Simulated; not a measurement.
# Phonon-limited resistivity of Cu3Au (Pm-3m)

Question: is the lattice of Cu3Au (Pm-3m) stable, and if so, what are its coupling constant and resistivity?

Method: DFT PBE, scalar-relativistic, plane waves, PAW; PAW set soft_1.

**1. The starting structure**

It takes space group Pm-3m (No. 221, cubic). Conventional cell: a = 3.740 Å, b = 3.740 Å, c = 3.740 Å, α = 90.00°, β = 90.00°, γ = 90.00°. Nearest to Cu lie 4 Au at 2.64 Å and 8 Cu at 2.64 Å. Nearest to Au lie 12 Cu at 2.64 Å. Farther neighbours are not listed.

**2. Relaxing cell and atoms**

The structure is brought to rest under this functional.

Contents of input.yaml:

```yaml
crystal:
  lattice:
    - [3.74, 0.0, 0.0]
    - [0.0, 3.74, 0.0]
    - [0.0, 0.0, 3.74]
  atoms:
    - { symbol: Cu, position: [0.0, 0.5, 0.5] }
    - { symbol: Cu, position: [0.5, 0.0, 0.5] }
    - { symbol: Cu, position: [0.5, 0.5, 0.0] }
    - { symbol: Au, position: [0.0, 0.0, 0.0] }
kpoints:
  mp_grid: { grid: [8, 8, 8] }
hamiltonian:
  xc: pbe
  pseudopotentials: { kind: paw, paw: { folder: soft_1 } }
scf:
  occupations: { method: gaussian, width: 0.1 }
output:
  forces: true
  stress: true
  eigenvalues: true
relax:
  adjacent_minimum: "off"
  f_tol: 0.005
  max_steps: 80
  cell: { stress_tol: 0.05 }
```

The run is started by

```
$ dft run input.yaml --threads 16 --pin off --max-ram 92160MiB --backend cuda --events-out ev --progress --plain --runs-dir out --max-vram 78GiB
```

Numbers of over 12 decimals in the logs are rounded to 6 here.

The program printed:

```text
Engine: dft, aarch64-unknown-linux-gnu
Pseudopotentials: kind: paw
Pseudopotential: Cu, paw, valence charge 19, recommended cutoff 420 eV (normal), soft_1/Cu.paw
Pseudopotential: Au, paw, valence charge 19, recommended cutoff 420 eV (normal), soft_1/Au.paw
Functional definition: PBE
  parameter kappa = 0.804
  parameter beta = 0.066725
  exchange = pbe_x(kappa = kappa, mu = beta*pi^2/3)
  correlation = pbe_c(beta = beta)
concurrent solve slots: 12 of 16 are kept, ahead of what memory takes: no pass of the eigensolver takes more rounds on 12
[...]
Crystal: 4 atoms, lattice volume = 52.314 Å³
Basis set: ecut = 420 eV, 1021 PW (Γ), exchange–correlation on 50×50×50 points (8 copies of the dense FFT grid, shifted against one another)
Bands: 46, of which v1, the nominal top of the filled ones, is band 38 counted from 1 (37 counted from 0)
Symmetry: 48 space group operations
Space group: Pm-3m (ITA 221), of the structure as read, at distance tolerance 3.7e-5 Å
k-points: 35 of 512
Non-local potential: Cu, projectors of the file, l = 0: 3, l = 1: 2, l = 2: 3, l = 3: 1
Non-local potential: Au, projectors of the file, l = 0: 3, l = 1: 2, l = 2: 2, l = 3: 1
PAW form: soft (Blöchl's): semilocal exchange-correlation on the pseudo side does not see the compensation charge
PAW one-centre angular grid: Cu, 590 points (default); XC on 64 Gauss nodes
PAW one-centre angular grid: Au, 590 points (default); XC on 64 Gauss nodes
Initial density: superposition of atomic densities (chi_scale 0.1, normalization cell, long waves kept (reshape's long-wave potential 0.00 eV rms))
Initial wavefunctions: pseudopotential atomic-orbital guess
[...]
Functional: x = pbe(κ = 0.804, μ = 0.219515), c = pbe(β = 0.066725)
SCF iter   1: F=—  HF=-33032.452683 eV  |F-HF|=—  |Δ(HF+E_count)|=         —  Δρ=1.87e-1  dr2=3.10e1  ethr=3.10e-3  ⟨swp⟩=4.9  Hψ=5044  notcnv=0  defer=10
preconditioner: auto → Kerker (q_TF=auto, 2.904 Å⁻¹)  [metal: Δε(μ)=0.039 eV  Ē_g=10.399 eV  σ=0.100 eV  W_gap=0.22  n_scr=18 (ndim 8)  ℏωp=34.1 eV  f_vac=0.000  D(μ)=1.07/eV (n_scr^D=6)]
SCF iter   2: F=—  HF=-33028.833656 eV  |F-HF|=—  |Δ(HF+E_count)|=    3.62e0  Δρ=1.02e-1  dr2=1.01e1  ethr=3.10e-3  ⟨swp⟩=2.3  Hψ=2969  notcnv=0  defer=87
preconditioner: auto → Resta (q_TF=auto, 2.904 Å⁻¹)  ε∞=11.7  [insulator: Δε(μ)=0.151 eV  Ē_g=10.423 eV  σ=0.100 eV  W_gap=0.67  n_scr=18 (ndim 8)  ℏωp=34.1 eV  f_vac=0.000  D(μ)=0.66/eV (n_scr^D=0)  ε∞_Penn≈11.7]
SCF iter   3: F=—  HF=-33027.026314 eV  |F-HF|=—  |Δ(HF+E_count)|=    1.81e0  Δρ=2.28e-2  dr2=5.02e-1  ethr=3.10e-3  ⟨swp⟩=2.9  Hψ=2867  notcnv=0  defer=89
[...]
SCF iter  10: F=-33026.892520 eV  HF=-33026.892520 eV  |F-HF|=1.99e-9  |Δ(HF+E_count)|=   1.11e-7  Δρ=5.86e-6  dr2=1.40e-8  ethr=1.32e-10  ⟨swp⟩=9.9  Hψ=6853  notcnv=0
SCF 1 converged in 10 iterations: F = -33026.892520 eV  dr2 = 1.40e-8
  greatest PAW one-centre occupation: 1.000 electrons in one spin orbital (limit 2), on the Au atom at site 3 (counted from 0), in its partial waves of l = 0
relax step   1: F+E_penalty+E_count = -33026.89251979 eV  Δ(F+E_penalty+E_count) = +0.000e0 eV  max|allowed force component| = 3.226e-28 eV/Å  Δτ_max = 0.0000 Å  P = +5.228 GPa  Ω = 52.314 Å³  (10 SCF iters, dr2 threshold 1.00e-7 eV, accepted)
concurrent solve slots: 12 of 16 are kept, ahead of what memory takes: no pass of the eigensolver takes more rounds on 12
[...]
Crystal: 4 atoms, lattice volume = 53.838 Å³
[...]
iter 1 solved again at ethr=2.35e-5 eV; its pass at ethr=3.10e-3 eV (dr2=1.79e-2 eV) is discarded
[...]
SCF iter   8: F=-33026.919288 eV  HF=-33026.919288 eV  |F-HF|=1.68e-8  |Δ(HF+E_count)|=   5.29e-8  Δρ=5.41e-6  dr2=1.90e-8  ethr=1.70e-10  ⟨swp⟩=3.1  Hψ=4481  notcnv=0
SCF 2 converged in 8 iterations: F = -33026.919288 eV  dr2 = 1.90e-8
relax step   2: F+E_penalty+E_count = -33026.91928766 eV  Δ(F+E_penalty+E_count) = -2.677e-2 eV  max|allowed force component| = 2.275e-29 eV/Å  Δτ_max = 0.0000 Å  P = +0.766 GPa  Ω = 53.838 Å³  energy of the carried Pulay correction = -1.126e-3 eV  (8 SCF iters, dr2 threshold 4.00e-7 eV, accepted)
concurrent solve slots: 12 of 16 are kept, ahead of what memory takes: no pass of the eigensolver takes more rounds on 12
[...]
SCF 3 converged in 6 iterations: F = -33026.919778 eV  dr2 = 7.08e-8
relax step   3: F+E_penalty+E_count = -33026.91977816 eV  Δ(F+E_penalty+E_count) = -4.905e-4 eV  max|allowed force component| = 4.444e-29 eV/Å  Δτ_max = 0.0000 Å  P = +0.051 GPa  Ω = 54.108 Å³  energy of the carried Pulay correction = -1.322e-3 eV  (6 SCF iters, dr2 threshold 4.00e-7 eV, accepted)
[...]
relax step   4: F+E_penalty+E_count = -33026.91976720 eV  Δ(F+E_penalty+E_count) = +1.096e-5 eV  max|allowed force component| = 8.441e-29 eV/Å  Δτ_max = 0.0000 Å  P = +0.001 GPa  Ω = 54.128 Å³  energy of the carried Pulay correction = -1.337e-3 eV  (6 SCF iters, dr2 threshold 6.61e-9 eV, accepted)
[...]
SCF 5 converged in 7 iterations: F = -33026.921000 eV  dr2 = 1.01e-11
relax step   5: F+E_penalty+E_count = -33026.92100043 eV  Δ(F+E_penalty+E_count) = -1.233e-3 eV  max|allowed force component| = 9.282e-29 eV/Å  Δτ_max = 0.0000 Å  P = -0.025 GPa  Ω = 54.128 Å³  stress off target by 2.49e-2 GPa  SCF on the basis re-selected at this cell (its energy is not comparable with the rows above)  (7 SCF iters)
[...]
SCF converged after 7 iterations
Free energy (F): -33026.921000 eV
Harris-Foulkes:  -33026.921000 eV  (|F-HF|=7.28e-12)
Internal energy: -33026.913431 eV  (E = F + TS)
E sigma→0 (E₀):  -33026.917216 eV
Entropy (-TS):   -0.007570 eV (-1.892 meV/atom)
Fermi energy:    17.193108 eV
--- Per-component energies (eV) ---
  E_band       = -1326.930332
  E_kinetic    = 1358.786564
  E_local      = -15610.168709  (includes V_loc(G=0)·N_el)
  E_nonlocal   = 2775.196916
  E_hartree    = 6652.167553
  E_xc         = -421.084589
  E_vxc        = -527.184338  (∫ρ·V_xc dr)
  E_paw        = -15180.708658  (= ΣΔE_a)
  E_vpaw       = -2627.900311  (= ΣTr[D̂ρ^β])
  E_aug_tail   = 0.004591  (compensation charges beyond the density's cutoff)
  E_ewald      = -12601.107098
  E_smearing   = -0.007570  (= −TS)
  E_closure    = 0.000000  (closes the sum)
  Σ components = -33026.921000   (vs F -33026.921000, Δ=0.00e0)
--- Forces (eV/Å), atoms counted from 1 ---
  atom   1  Cu    -0.00000000    -0.00000000     0.00000000
  atom   2  Cu    -0.00000000    -0.00000000    -0.00000000
  atom   3  Cu     0.00000000    -0.00000000    -0.00000000
  atom   4  Au    -0.00000000    -0.00000000     0.00000000
  max |Σ_I F_I| component: 1.21e-28 eV/Å
--- Stress (GPa, compression-positive) ---
       -0.024924      -0.000000      -0.000000
       -0.000000      -0.024924       0.000000
       -0.000000       0.000000      -0.024924
  P = ⅓ Tr σ = -0.0249 GPa (-0.249 kbar)
--- Band table (eV; the first three rows and the last of 35) ---
  k-point 0: bands = [... 34 lower, 15.7822, 15.7822, 15.7822, 18.3954, 18.3954, 18.3954, 22.9365, 24.4035, ... 4 higher]
  k-point 1: bands = [... 34 lower, 15.6302, 15.6650, 15.7820, 17.3932, 18.9304, 18.9304, 23.3245, 24.3467, ... 4 higher]
  k-point 2: bands = [... 34 lower, 15.4520, 15.6652, 15.7332, 15.7816, 20.1025, 20.1025, 23.6547, 24.1957, ... 4 higher]
  k-point 34: bands = [... 34 lower, 15.5805, 15.5805, 16.1112, 16.1398, 16.1398, 16.1398, 19.4930, 21.0935, ... 4 higher]
--- Relaxed structure (4 steps of the walk, 4 accepted, 1 SCFs on fresh bases) ---
  F+E_penalty+E_count = -33026.92100043 eV   max|allowed force component| = 9.282e-29 eV/Å   (the final SCF, on the basis selected at the relaxed cell)
  cell:  # Å, volume = 54.1277 Å³
    - [3.782741, 0, 0]
    - [0, 3.782741, 0]
    - [0, 0, 3.782741]
  atoms:
    - { symbol: Cu, position: [0, 0.500000, 0.500000] }
    - { symbol: Cu, position: [0.500000, 0, 0.500000] }
    - { symbol: Cu, position: [0.500000, 0.500000, 0] }
    - { symbol: Au, position: [0, 0, 0] }
```

The job ended after 5.1 s (1 × NVIDIA GB200 with 16 threads of Arm Neoverse V2, shared host; peak memory 1.1 GiB; 15 s of CPU time).

Relaxation path:

```tsv
step	energy less that of the first step (eV)	largest force component (eV/Å)	pressure (GPa)	volume (Å³)
1	0.0000	0.0000	5.23	52.31
2	-0.0268	0.0000	0.77	53.84
3	-0.0273	0.0000	0.05	54.11
4	-0.0272	0.0000	0.00	54.13
5	-0.0285	0.0000	-0.02	54.13
```

The log counts 1 steps on a newly chosen plane-wave basis, not all of them marked here; energy and pressure can jump at such steps.

The run keeps the 48 symmetry operations that it works with, so distortions that break them were not tested.

```tsv
conventional cell, symmetrised	before	after	change
a (Å)	3.740	3.783	+1.1 %
b (Å)	3.740	3.783	+1.1 %
c (Å)	3.740	3.783	+1.1 %
volume (Å³/atom)	13.08	13.53	+3.5 %
```

Final coordinates:

```xyz
4
Lattice="3.7827 0.0000 0.0000 0.0000 3.7827 0.0000 0.0000 0.0000 3.7827" Properties=species:S:1:pos:R:3 pbc="T T T"
Cu    0.0000    1.8914    1.8914
Cu    1.8914    0.0000    1.8914
Cu    1.8914    1.8914    0.0000
Au    0.0000    0.0000    0.0000
```

Numbers from this step:

```
pressure          : -0.02492 GPa
volume per atom   : 13.53 Å³/atom
metallic on mesh  : yes
gap on the k-mesh : 0 eV
```

The largest force is now zero by symmetry and the largest stress component 0.025 GPa, small enough for phonons.

**3. Coupling and resistivity: q 2×2×2, k 6×6×6, scattering 8×8×8**

Phonons, couplings and the Boltzmann equation in one run.

Contents of input.yaml:

```yaml
crystal:
  lattice:
    - [3.7827406814, 0.0, 0.0]
    - [0.0, 3.7827406814, 0.0]
    - [0.0, 0.0, 3.7827406814]
  atoms:
    - { symbol: Cu, position: [0.0, 0.5, 0.5] }
    - { symbol: Cu, position: [0.5, 0.0, 0.5] }
    - { symbol: Cu, position: [0.5, 0.5, 0.0] }
    - { symbol: Au, position: [0.0, 0.0, 0.0] }
kpoints:
  mp_grid: { grid: [6, 6, 6] }
hamiltonian:
  xc: pbe
  pseudopotentials: { kind: paw, paw: { folder: soft_1 } }
scf:
  occupations: { method: methfessel_paxton, width: 0.2 }
output:
  eigenvalues: true
phonons:
  method: dfpt
  qmesh: [2, 2, 2]
  temperatures: { t_max: 1000, t_step: 50 }
  qpath:
    path:
      - [[0.0, 0.0, 0.0], [0.0, 0.5, 0.0], [0.5, 0.5, 0.0], [0.0, 0.0, 0.0], [0.5, 0.5, 0.5], [0.0, 0.5, 0.0]]
      - [[0.5, 0.5, 0.5], [0.5, 0.5, 0.0]]
    npoints: 6
  electrical_resistivity:
    mesh: [8, 8, 8]
    temperatures: [20.0, 50.0, 80.0, 100.0, 150.0, 200.0, 273.0, 300.0, 400.0, 500.0, 600.0, 800.0]
  superconductivity: { mesh: [8, 8, 8] }
```

The program printed:

```text
[...]
Crystal: 4 atoms, lattice volume = 54.128 Å³
Basis set: ecut = 420 eV, 1021 PW (Γ), exchange–correlation on 54×54×54 points (8 copies of the dense FFT grid, shifted against one another)
Bands: 46, of which v1, the nominal top of the filled ones, is band 38 counted from 1 (37 counted from 0)
Symmetry: 48 space group operations
k-points: 20 of 216
[...]
SCF iter   1: F=—  HF=-33032.535647 eV  |F-HF|=—  |Δ(HF+E_count)|=         —  Δρ=1.87e-1  dr2=3.24e1  ethr=3.10e-3  ⟨swp⟩=5.9  Hψ=3013  notcnv=0
[...]
SCF iter   3: F=—  HF=-33027.074851 eV  |F-HF|=—  |Δ(HF+E_count)|=    1.83e0  S|Δr|=    0.00e0  Δρ=2.30e-2  dr2=5.79e-1  ethr=3.10e-3  ⟨swp⟩=2.9  Hψ=1650  notcnv=0  defer=40
[...]
SCF iter  13: F=-33026.916413 eV  HF=-33026.916413 eV  |F-HF|=7.28e-12  |Δ(HF+E_count)|=    0.00e0  S|Δr|=    0.00e0  Δρ=5.70e-8  dr2=1.08e-12  ethr=1.00e-12  ⟨swp⟩=10.1  Hψ=3897  notcnv=0
SCF 1 converged in 13 iterations: F = -33026.916413 eV  dr2 = 1.08e-12
[...]
SCF iter   1: F=—  HF=-33026.916413 eV  |F-HF|=—  |Δ(HF+E_count)|=         —  Δρ=5.21e-7  dr2=6.64e-11  ethr=1.29e-8  ⟨swp⟩=3.0  Hψ=5425  notcnv=0
eigensolver tolerance schedule: the retry pair's looser diagonalisation over-reported the residual by 147318.76 of it (diagonalisation noise at 1.58 of the residual, at the tolerance the schedule requests for it); recorded, not acted on — ethr = c·dr2/N_el stays at c = 1.0e-1
[...]
SCF iter   2: F=—  HF=-33026.916413 eV  |F-HF|=—  |Δ(HF+E_count)|=   1.03e-8  S|Δr|=    0.00e0  Δρ=3.44e-7  dr2=2.85e-11  ethr=1.00e-12  ⟨swp⟩=2.9  Hψ=1777  notcnv=0
SCF iter   3: F=-33026.916413 eV  HF=-33026.916413 eV  |F-HF|=0.00e0  |Δ(HF+E_count)|=  7.28e-12  S|Δr|=    0.00e0  Δρ=1.67e-7  dr2=6.65e-12  ethr=1.00e-12  ⟨swp⟩=3.2  Hψ=2639  notcnv=0
SCF 2 converged in 3 iterations: F = -33026.916413 eV  dr2 = 6.65e-12
phonons: the bands overlap, so this run is a metal and interpolates without the dipole-dipole term. If the crystal is really an insulator or semiconductor, its LO-TO splitting is missing
[...]
NSCF: frozen V_eff on 20 k-points, pencils in batches of 32, up to order 184
[...]
NSCF: frozen V_eff on 20 k-points
[...]
SCF 3 converged in 13 iterations: F = -33026.916413 eV  dr2 = 1.06e-12
[...]
SCF converged after 13 iterations
[...]
--- Electrical resistivity: potentials and phonons of a 2×2×2 supercell ---
  scattering by harmonic phonons alone, with no dipole-dipole term; scattering by other electrons, impurities, surfaces and spin disorder is left out, and so is spin–orbit coupling
  the resistivity is that of a variational response, whose dependence on the energy is improved iteratively
  at the Fermi level of each mesh (of a tensor a third of its trace):
           mesh   spin    states/(eV spin)  plasma energy (eV)         λ      λ_tr    ħω_log (meV)
          8×8×8                     0.7333              5.2686    0.1801    0.2029          13.494
          4×4×4                     0.6125              3.6437    0.1675    0.1927          13.756
  resistivity on the deck's mesh, µΩ·cm:
     T (K)       trace/3  mesh converged            xx            yy            zz    lowest order   relaxation time
     20.00     2.5091e-2              no     2.5091e-2     2.5091e-2     2.5091e-2       4.6419e-2         2.7900e-2
     50.00     5.3831e-1              no     5.3831e-1     5.3831e-1     5.3831e-1       6.7432e-1         5.3922e-1
     80.00      1.4583e0              no      1.4583e0      1.4583e0      1.4583e0        1.6352e0          1.4510e0
    100.00      2.1128e0              no      2.1128e0      2.1128e0      2.1128e0        2.2988e0          2.1031e0
    150.00      3.6940e0              no      3.6940e0      3.6940e0      3.6940e0        3.9113e0          3.6830e0
    200.00      5.1869e0              no      5.1869e0      5.1869e0      5.1869e0        5.4538e0          5.1756e0
    273.00      7.2675e0              no      7.2675e0      7.2675e0      7.2675e0        7.6243e0          7.2555e0
    300.00      8.0159e0              no      8.0159e0      8.0159e0      8.0159e0        8.4102e0          8.0038e0
    400.00      1.0708e1              no      1.0708e1      1.0708e1      1.0708e1        1.1267e1          1.0700e1
    500.00      1.3286e1              no      1.3286e1      1.3286e1      1.3286e1        1.4058e1          1.3287e1
    600.00      1.5755e1              no      1.5755e1      1.5755e1      1.5755e1        1.6795e1          1.5774e1
    800.00      2.0410e1              no      2.0410e1      2.0410e1      2.0410e1        2.2117e1          2.0480e1
  mean free path at 20 K (of a tensor a third of its trace): 8720 nm by what each carries, 5491 by the Fermi surface alone
[...]
the resistivity times a path that all electrons share, by the Fermi surface of the deck's mesh alone (a third of the trace): 1.378e-15 Ω·m²
  not converged in the mesh (λ; λ_tr; the resistivity at 20 K by 76.96 %; the resistivity at 50 K by 103.78 %; the resistivity at 80 K by 101.57 %; the resistivity at 100 K by 101.19 %; the resistivity at 150 K by 101.40 %; the resistivity at 200 K by 102.17 %; the resistivity at 273 K by 103.65 %; the resistivity at 300 K by 104.25 %; the resistivity at 400 K by 106.64 %; the resistivity at 500 K by 109.19 %; the re [...]
  vibrations of 8 cells: unjudged by the run; compare a larger repeat
  the changes of the potential over all sites missed a rigid shift's by 0.00 % (the site terms' by 0.01 %)
  at the force constants' own smearing the fine mesh and the k-points of their solves give squared frequencies that differ by 9.6 % of the larger at the most, at (-0.5, -0.5, -0.5)
--- Superconductivity: potentials and phonons of a 2×2×2 supercell ---
           mesh         λ    ħω_log (meV)  μ* declared at (meV)
          8×8×8    0.1801          13.494               15.729
          4×4×4    0.1675          13.756               15.667
  λ by the species' shares of the modes' patterns: Cu 0.1257, Au 0.0544
  with the Fermi level up to 26.9 meV (the hardest mode) off, states and modes as they are: density of states 0.6830 to 0.7738 /eV of one spin and cell, λ 0.1748 to 0.1834
  transition temperature on the deck's mesh (K), isotropic and anisotropic, restricted to the Fermi surface (FSR) and over the full bandwidth (FBW), and the last with the density of states resolved in a narrower window:
        μ*   McMillan   Allen–Dynes      iso. FSR      iso. FBW    aniso. FSR    aniso. FBW  narrow window
      0.08      0.000         0.000    none_found    none_found    none_found    none_found     none_found
      0.10      0.000         0.000    none_found    none_found    none_found    none_found     none_found
      0.12      0.000         0.000    none_found    none_found    none_found    none_found     none_found
      0.13      0.000         0.000    none_found    none_found    none_found    none_found     none_found
      0.14      0.000         0.000    none_found    none_found    none_found    none_found     none_found
      0.16      0.000         0.000    none_found    none_found    none_found    none_found     none_found
      0.20          -             -    none_found    none_found    none_found    none_found     none_found
  none_found: no transition down to 0.1 K
  isotope coefficients −∂ln Tc/∂ln M under μ* = 0.13, the force constants as they are, of the isotropic transitions restricted to the Fermi surface and over the full bandwidth: Cu - and -, Au - and -
  not converged in the mesh (λ): between neighbouring meshes, the two finest first, λ moves by 6.98 % and the anisotropic transition temperature over the full bandwidth at μ* = 0.13 by nothing (neither mesh has one); converged means that the two finest part by at most 2.00 % and 5.00 %
  vibrations of 8 cells: unjudged by the run; compare a larger repeat
[...]
```

The job ended after 20 s (1 × NVIDIA GB200 with 16 threads; peak memory 3.8 GiB).

Reading the cycles: dr2 is the Hartree energy of the density residual (eV), the measure of convergence; HF is the Harris–Foulkes estimate of the energy, which meets the free energy F at convergence.

This step gave:

* zero point energy: 0.1003 eV/cell
* share of imaginary modes in the plain interpolation between solved wavevectors: 0
* highest frequency, solved or plainly interpolated: 218.4 cm⁻¹
* Debye temperature (second moment): 265 K
* resistivity at 300 K: 8.016 μΩ cm
* coupling constant λ: 0.1801
* density of states at the Fermi level: 0.7333 states/eV a spin and cell
* log mean phonon energy ħω_log: 13.49 meV
* transport coupling constant λ_tr: 0.2029, 0.2029, 0.2029 (xx, yy, zz)
* Drude plasma energy: 5.269, 5.269, 5.269 eV (xx, yy, zz)
* resistivity times mean free path: 13.78, 13.78, 13.78 × 10⁻¹⁶ Ω m² (xx, yy, zz)
* second-moment phonon energy ħω₂: 15.73 meV

Phonon-limited, linearised Boltzmann equation on a 8x8x8 mesh. The resistivity, along x by temperature:

```tsv
temperature (K)	resistivity, along x (μΩ cm)
20	0.0251
50	0.538
80	1.46
100	2.11
150	3.69
200	5.19
273	7.27
300	8.02
400	10.7
500	13.3
600	15.8
800	20.4
```

By its own test the run is not converged in the mesh. λ = 0.180 and 8.02 μΩ cm at 300 K. The run's own test puts 104 % between its two finest meshes on the component of the resistivity at 300 K that moves most, so it is not converged.

[end of part 1 of 2]

[Logs are printed without paths, hosts, clocks, repeated set-up lines and the standing remarks that a program may print on its own settings, such as how far it seeks lower states.]

[Hosts, paths, dates, database ids (printed as entryN), source tags and the programs' standing remarks are cut or masked in the printed files.]
